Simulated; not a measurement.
# BaCoSO: parallel and opposed starts

Wanted: the moments of BaCoSO and the energy of each order that was tried.

Main program and level: unnamed code; LDA; plane-wave spin-polarised DFT, collinear, default PAW files, self-consistent single point.

Experimental background.

“Magnetic and Electronic Properties of Single-Crystalline BaCoSO” (2019, arxiv:1911.03076) quotes from earlier work for BaCoSO, orthorhombic, BaZnSO type (powder from earlier work): moment (Co ordered moment, earlier neutron powder diffraction) 2.75 ± 0.02 μB [Literature value quoted for comparison; measurement temperature not stated; this work's …].

Most raw output is cut from this account.

## Step 1: Starting point

It takes space group Cmcm (No. 63, orthorhombic). The conventional cell has a = 4.035 Å, b = 12.914 Å, c = 6.180 Å, α = 90.00°, β = 90.00°, γ = 90.00°. Nearest to Ba lie 4 O at 2.93 Å and 5 S at 3.24 to 3.93 Å and 7 Co at 3.36 to 3.77 Å. Nearest to Co lie 2 O at 1.97 Å and 2 S at 2.37 Å. Nearest to S lie 2 Co at 2.37 Å and 5 Ba at 3.24 to 3.93 Å. Nearest to O lie 2 Co at 1.97 Å and 4 Ba at 2.93 Å. Farther neighbours and most contacts between anions are not listed.

## Step 2: Start 1: ferro ++

The first start has every moment pointing the same way.

Contents of input.yaml:

```yaml
crystal:
  lattice:
    - [2.01771, -6.456897, 0.0]
    - [2.01771, 6.456897, 0.0]
    - [0.0, 0.0, 6.179544]
  atoms:
    - { symbol: Ba, position: [0.613622, 0.386378, 0.25] }
    - { symbol: Ba, position: [0.386378, 0.613622, 0.75] }
    - { symbol: Co, position: [0.905639, 0.094361, 0.25], spin: 3.0 }
    - { symbol: Co, position: [0.094361, 0.905639, 0.75], spin: 3.0 }
    - { symbol: S, position: [0.309567, 0.690433, 0.25] }
    - { symbol: S, position: [0.690433, 0.309567, 0.75] }
    - { symbol: O, position: [0.0, 0.0, 0.5] }
    - { symbol: O, position: [0.0, 0.0, 0.0] }
magnetization:
  spin_polarized: true
kpoints:
  mp_grid: { grid: [6, 6, 4] }
hamiltonian:
  xc: lda
scf:
  occupations: { method: fermi_dirac, width: 0.05 }
  lower_state_search: "off"
checkpoint:
  write: ground.run
  compress: false
  write_wavefunctions: false
  write_every: 100000
output:
  write_density: true
  write_potential: true
  elf: true
  volumetric_format: npy
```

Launch:

```bash
$ dft run input.yaml --threads 4 --pin off --max-ram 8192MiB --backend cpu --events-out ev --progress --plain --runs-dir out
```

It took 24 s on 4 threads of Arm Neoverse V1, shared host; peak memory 0.82 GiB; 91 s of CPU time.

Site moment by atom:

| atom | site moment (μB) |
| --- | --- |
| Ba1 | 0.00 |
| Ba2 | 0.00 |
| Co3 | 2.18 |
| Co4 | 2.18 |
| S5 | 0.17 |
| S6 | 0.17 |
| O7 | 0.31 |
| O8 | 0.31 |

The run ends ferromagnetic, with moments up to 2.18 μB.

Spin density in the bc plane of the conventional cell at fractional x = 0.000, with atoms of Ba and Co and S and O within 0.2 Å of it.

Ten even steps from '0' (0.0 e/Å³) to '9' (7.4 e/Å³), each cell a mean:
```
000000000000000000000000000000000000
000000000000000000000000000000000000
000000000000000000000000000000001100
000000000000000000000000000000016500
000000000000000000000000000000017500
000000000000000000000000000000001100
000000000000000000000000000000000000
000000000000000000000000000000000000
000000000000000000000000000000000000
000000000000000000000000000000000000
000000000000000000000000000000000000
001320000000000000000000000000000000
002940000000000000000000000000000000
001320000000000000000000000000000000
000000000000000000000000000000000000
000000000000000000000000000000000000
000000000000000000000000000000000000
```
Columns run along b (12.9 Å), rows up along c (6.2 Å), edges of the conventional cell, whose origin can differ from the input's. Atoms in or near the plane, at fractional coordinates: Ba at (0.39, 0.25), Ba at (0.61, 0.75), Co at (0.09, 0.25), Co at (0.91, 0.75), S at (0.69, 0.25), S at (0.31, 0.75), O at (0.00, 0.50), O at (0.00, 0.00).

Valence density in the bc plane of the conventional cell at fractional x = 0.000, with atoms of Ba and Co and S and O within 0.2 Å of it. It is the smooth field of the valence electrons, not physical close to the nuclei.

Ten steps, logarithmic in the rise over the least value, from '0' (0 e/Å³) to '9' (44 e/Å³), each cell a mean:
```
541000000000000000000010000000000135
321000000111110000001222100000011123
100000001222210000012222210000135521
000000001221221000022212210000269841
000000001221221000022212210000269851
100000001222210000012222210000135521
321000000111110000001222100000011123
541000000000000000000010000000000135
642000000000000000000000000000000135
431100000000111100000000110000000024
222321000001222210000011221100000011
125763000002222221000012222100000000
037984100002211221000012112200000000
126863100002222221000012222100000000
222321000001222210000011222100000011
431100000000111100000001111000000024
642000000000000000000000000000000135
```
Columns run along b (12.9 Å), rows up along c (6.2 Å), edges of the conventional cell, whose origin can differ from the input's. Atoms in or near the plane, at fractional coordinates: Ba at (0.39, 0.25), Ba at (0.61, 0.75), Co at (0.09, 0.25), Co at (0.91, 0.75), S at (0.69, 0.25), S at (0.31, 0.75), O at (0.00, 0.50), O at (0.00, 0.00).

ELF in the bc plane of the conventional cell at fractional x = 0.000, with atoms of Ba and Co and S and O within 0.2 Å of it. It is the smooth field of the valence electrons, not physical close to the nuclei.

Values, 9 rows by 16 columns, each cell a mean:
```
0.73 0.38 0.06 0.32 0.72 0.64 0.25 0.03 0.18 0.59 0.51 0.13 0.06 0.12 0.19 0.61
0.33 0.10 0.07 0.66 0.74 0.65 0.59 0.10 0.55 0.60 0.66 0.40 0.10 0.21 0.57 0.29
0.19 0.05 0.08 0.69 0.65 0.52 0.61 0.11 0.60 0.45 0.55 0.45 0.11 0.25 0.74 0.31
0.72 0.31 0.06 0.44 0.81 0.76 0.37 0.05 0.29 0.74 0.67 0.18 0.07 0.13 0.19 0.51
0.64 0.38 0.09 0.09 0.24 0.26 0.26 0.08 0.03 0.13 0.29 0.41 0.19 0.07 0.29 0.71
0.48 0.27 0.16 0.10 0.15 0.71 0.77 0.54 0.05 0.35 0.77 0.83 0.65 0.10 0.15 0.59
0.23 0.82 0.37 0.14 0.31 0.64 0.23 0.74 0.11 0.51 0.58 0.44 0.80 0.17 0.03 0.11
0.35 0.40 0.21 0.12 0.21 0.75 0.67 0.64 0.07 0.42 0.76 0.77 0.72 0.13 0.10 0.44
0.65 0.31 0.11 0.07 0.12 0.30 0.43 0.16 0.02 0.12 0.42 0.59 0.31 0.06 0.28 0.73
```
Columns run along b (12.9 Å), rows up along c (6.2 Å), edges of the conventional cell, whose origin can differ from the input's. Atoms in or near the plane, at fractional coordinates: Ba at (0.39, 0.25), Ba at (0.61, 0.75), Co at (0.09, 0.25), Co at (0.91, 0.75), S at (0.69, 0.25), S at (0.31, 0.75), O at (0.00, 0.50), O at (0.00, 0.00).

## Step 3: Order 2, typed as antiferro +−

Opposed moments come next; the k mesh has the same density, so that energies compare.

Changes to input.yaml since step 2:

```diff
@@ -9,3 +9,3 @@
     - { symbol: Co, position: [0.905639, 0.094361, 0.25], spin: 3.0 }
-    - { symbol: Co, position: [0.094361, 0.905639, 0.75], spin: 3.0 }
+    - { symbol: Co, position: [0.094361, 0.905639, 0.75], spin: -3.0 }
     - { symbol: S, position: [0.309567, 0.690433, 0.25] }
@@ -28,6 +28 @@
   write_every: 100000
-output:
-  write_density: true
-  write_potential: true
-  elf: true
-  volumetric_format: npy
```

Elapsed: 45 s, on 4 threads; peak memory 0.79 GiB; 2.9 min of CPU time.

Site moment by atom:

```
atom  site moment (μB)
 Ba1              0.00
 Ba2              0.00
 Co3              1.92
 Co4             -1.92
  S5              0.12
  S6             -0.12
  O7              0.00
  O8              0.00
```

The run ends antiferromagnetic, with moments up to 1.92 μB, 2.16 meV an atom below the first run in free energy.

## Step 4: Order 3, typed as antiferro q=(0,1/2,0) +−+−

Wavevectors q are in fractions of the reciprocal vectors of the first cell as typed.

This order needs a doubled cell of 16 atoms.

Contents of input.yaml:

```yaml
crystal:
  lattice:
    - [2.01771, -6.456897, 0.0]
    - [4.03542, 12.913794, 0.0]
    - [0.0, 0.0, 6.179544]
  atoms:
    - { symbol: Ba, position: [0.613622, 0.193189, 0.25] }
    - { symbol: Ba, position: [0.613622, 0.693189, 0.25] }
    - { symbol: Ba, position: [0.386378, 0.306811, 0.75] }
    - { symbol: Ba, position: [0.386378, 0.806811, 0.75] }
    - { symbol: Co, position: [0.905639, 0.0471805, 0.25], spin: 3.0 }
    - { symbol: Co, position: [0.905639, 0.5471805, 0.25], spin: -3.0 }
    - { symbol: Co, position: [0.094361, 0.4528195, 0.75], spin: 3.0 }
    - { symbol: Co, position: [0.094361, 0.9528195, 0.75], spin: -3.0 }
    - { symbol: S, position: [0.309567, 0.3452165, 0.25] }
    - { symbol: S, position: [0.309567, 0.8452165, 0.25] }
    - { symbol: S, position: [0.690433, 0.1547835, 0.75] }
    - { symbol: S, position: [0.690433, 0.6547835, 0.75] }
    - { symbol: O, position: [0.0, 0.0, 0.5] }
    - { symbol: O, position: [0.0, 0.5, 0.5] }
    - { symbol: O, position: [0.0, 0.0, 0.0] }
    - { symbol: O, position: [0.0, 0.5, 0.0] }
magnetization:
  spin_polarized: true
kpoints:
  mp_grid: { grid: [6, 3, 4] }
hamiltonian:
  xc: lda
scf:
  occupations: { method: fermi_dirac, width: 0.05 }
  lower_state_search: "off"
checkpoint:
  write: ground.run
  compress: false
  write_wavefunctions: false
  write_every: 100000
```

The job ended after 39 s (4 threads; peak memory 1.8 GiB).

Site moment by atom:

```csv
atom,site moment (μB)
Ba1,0.00
Ba2,0.00
Ba3,0.00
Ba4,0.00
Co5,1.81
Co6,-1.81
Co7,1.81
Co8,-1.81
S9,0.00
S10,0.00
S11,0.00
S12,0.00
O13,0.00
O14,0.00
O15,0.00
O16,0.00
```

The run ends antiferromagnetic, with moments up to 1.81 μB, 8.82 meV an atom above the first run in free energy.

## Step 5: Run 4 (antiferro q=(0,1/2,0) +−−+)

A self-consistent run from these starting moments shows which magnetic state they lead to.

The cell is doubled to 16 atoms to hold this order.

Changes to input.yaml since step 4:

```diff
@@ -12,4 +12,4 @@
     - { symbol: Co, position: [0.905639, 0.5471805, 0.25], spin: -3.0 }
-    - { symbol: Co, position: [0.094361, 0.4528195, 0.75], spin: 3.0 }
-    - { symbol: Co, position: [0.094361, 0.9528195, 0.75], spin: -3.0 }
+    - { symbol: Co, position: [0.094361, 0.4528195, 0.75], spin: -3.0 }
+    - { symbol: Co, position: [0.094361, 0.9528195, 0.75], spin: 3.0 }
     - { symbol: S, position: [0.309567, 0.3452165, 0.25] }
```

The job ended after 36 s (4 threads; peak memory 1.8 GiB).

The run ends antiferromagnetic, with moments up to 2.03 μB, 5.79 meV an atom above the first run in free energy.

## Step 6: Order 5, typed as antiferro q=(1/2,1/2,0) +−−+

The density is converged from the given moments; the state reached depends on that start.

The cell is doubled to 16 atoms to hold this order.

This run holds the same structure in another cell (a 6.765 → 13.530 Å, b 13.530 → 4.035 Å, γ 145.3 → 72.6°).

Contents of input.yaml:

```yaml
crystal:
  lattice:
    - [4.03542, -12.913794, 0.0]
    - [4.03542, 0.0, 0.0]
    - [0.0, 0.0, 6.179544]
  atoms:
    - { symbol: Ba, position: [0.113622, 0.386378, 0.25] }
    - { symbol: Ba, position: [0.613622, 0.386378, 0.25] }
    - { symbol: Ba, position: [0.886378, 0.613622, 0.75] }
    - { symbol: Ba, position: [0.386378, 0.613622, 0.75] }
    - { symbol: Co, position: [0.405639, 0.094361, 0.25], spin: 3.0 }
    - { symbol: Co, position: [0.905639, 0.094361, 0.25], spin: -3.0 }
    - { symbol: Co, position: [0.594361, 0.905639, 0.75], spin: -3.0 }
    - { symbol: Co, position: [0.094361, 0.905639, 0.75], spin: 3.0 }
    - { symbol: S, position: [0.809567, 0.690433, 0.25] }
    - { symbol: S, position: [0.309567, 0.690433, 0.25] }
    - { symbol: S, position: [0.190433, 0.309567, 0.75] }
    - { symbol: S, position: [0.690433, 0.309567, 0.75] }
    - { symbol: O, position: [0.0, 0.0, 0.5] }
    - { symbol: O, position: [0.5, 0.0, 0.5] }
    - { symbol: O, position: [0.0, 0.0, 0.0] }
    - { symbol: O, position: [0.5, 0.0, 0.0] }
magnetization:
  spin_polarized: true
kpoints:
  mp_grid: { grid: [3, 6, 4] }
hamiltonian:
  xc: lda
scf:
  occupations: { method: fermi_dirac, width: 0.05 }
  lower_state_search: "off"
checkpoint:
  write: ground.run
  compress: false
  write_wavefunctions: false
  write_every: 100000
```

The job ended after 32 s (4 threads; peak memory 1.6 GiB).

The run ends antiferromagnetic, with moments up to 1.94 μB, 2.57 meV an atom below the first run in free energy.

## Step 7: Order 6, typed as antiferro q=(1/2,1/2,0) +−+−

This order needs a doubled cell of 16 atoms.

Changes to input.yaml since step 6:

```diff
@@ -12,4 +12,4 @@
     - { symbol: Co, position: [0.905639, 0.094361, 0.25], spin: -3.0 }
-    - { symbol: Co, position: [0.594361, 0.905639, 0.75], spin: -3.0 }
-    - { symbol: Co, position: [0.094361, 0.905639, 0.75], spin: 3.0 }
+    - { symbol: Co, position: [0.594361, 0.905639, 0.75], spin: 3.0 }
+    - { symbol: Co, position: [0.094361, 0.905639, 0.75], spin: -3.0 }
     - { symbol: S, position: [0.809567, 0.690433, 0.25] }
```

It took 31 s on 4 threads; peak memory 1.6 GiB.

The run ends antiferromagnetic, with moments up to 2.13 μB, 3.37 meV an atom above the first run in free energy.

## Step 8: Energies of the orders

Lowest of the starts tried; no proof of the ground state. Ranking, by row:

```csv
typed order,final state,order kept,energy over the lowest (meV an atom),energy (meV a magnetic atom),largest moment (μB),net moment (μB a cell),atoms
"antiferro q=(1/2,1/2,0) +--+",antiferromagnetic,yes,0,0,1.941,0,16
antiferro +-,antiferromagnetic,yes,0.405,1.621,1.924,0,8
ferro ++,ferromagnetic,yes,2.566,10.27,2.176,5.965,8
"antiferro q=(1/2,1/2,0) +-+-",antiferromagnetic,yes,5.941,23.76,2.128,0,16
"antiferro q=(0,1/2,0) +--+",antiferromagnetic,yes,8.36,33.44,2.028,0,16
"antiferro q=(0,1/2,0) +-+-",antiferromagnetic,yes,11.38,45.53,1.809,0,16
```

## Step 9: Check by the couplings

Couplings from a run on the lowest state (constrained moments), the nearest shells, then any above a tenth of the largest J:

| pair | distance (Å) | mean J (meV) | range within the shell (meV) |
| --- | --- | --- | --- |
| Co–Co | 3.94 | 14.4 | 0 |
| Co–Co | 4.04 | 8.97 | 0 |
| Co–Co | 5.46 | 0.511 | 0 |
| Co–Co | 5.64 | -3.37 | 0 |
| Co–Co | 6.18 | -0.672 | 0 |
| Co–Co | 6.76 | 0.341 | 0 |
| Co–Co | 7.38 | 0.0662 | 0 |
| Co–Co | 7.90 | 0.160 | 0 |
| Co–Co | 8.07 | -3.96 | 0 |

With E = −Σ J e·e over ordered pairs, summed pair by pair out to 11.78 Å, the orders cost (meV a magnetic atom):

```csv
typed order,self-consistent,from the couplings
"antiferro q=(1/2,1/2,0) +--+",0.0,0.0
antiferro +-,1.6,2.1
ferro ++,10.3,-34.9
"antiferro q=(1/2,1/2,0) +-+-",23.8,-25.1
"antiferro q=(0,1/2,0) +--+",33.4,-19.9
"antiferro q=(0,1/2,0) +-+-",45.5,63.8
```

## Step 10: Summary of results

```json
{"lowest state found": "antiferromagnetic (typed antiferro q=(1/2,1/2,0) +−−+)", "largest site moment in that state": "1.94 μB", "net moment a cell in that state": "0 μB", "next state": "antiferromagnetic, 1.62 meV a magnetic atom higher"}
```

Of the runs that finished, the antiferromagnetic state from the start «antiferro q=(1/2,1/2,0) +−−+» lies lowest, with moments up to 1.94 μB, 1.6 meV a magnetic atom below the next, another antiferromagnetic state. The two lowest states lie so close that the mesh, the functional or spin–orbit coupling could swap them. A coupling run on the lowest state with moments reads a negative rotation (-159 meV a cell at q = (0.25, 0.25, 0.00) of its cell, a point of a coarse mesh), so another order, collinear or not, may lie lower; for orders in the ranking the self-consistent energies outweigh this reading. The couplings rank the orders otherwise than the self-consistent runs; why was not tested. These are free energies at a smearing of 0.05 eV; extrapolated to zero width the step to the next state is 1.15 meV a magnetic atom.

**Limits.** Only free energies at a smearing of 0.05 eV are compared; with states at the Fermi level the differences shift at zero width. Only 6 distinct collinear end states were compared; further patterns, canted and longer-period orders are not in the ranking. Computed site moments are spin alone, inside a sphere; measured ones hold the orbital part as well. The cell is a computed entry of a database, at its computed volume; whether it is the phase that this substance takes at low temperature was not checked, so the results belong to this structure alone. The program's own search for lower states was off in the run that this rests on. This state has no gap, for one spin at least. Whether the real crystal is a metal was not checked: correlation or a distortion that this level or cell lacks can open a gap in such compounds.

Comparison with the measured values:

| quantity | measured | LDA |
| --- | --- | --- |
| moment (Co) (μB) | 2.75 | 1.94 (-29.4 %) |

Measured values from arxiv:1911.03076 (2019).

Verdict: The moment is off by -29.4 %. No cell relaxation is part of this session.

[Logs and program files are shortened in this print: banners, set-up blocks, solver, clock and traceback lines can be left out without a mark of their own.]

[Logs are printed without paths, hosts, clocks, repeated set-up lines and the standing remarks that a program may print on its own settings, such as how far it seeks lower states.]

[Hosts, paths, dates, database ids (printed as entryN), source tags and the programs' standing remarks are cut or masked in the printed files.]

[Where a cell is said to come from a database of computed structures, the database is the Materials Project.]
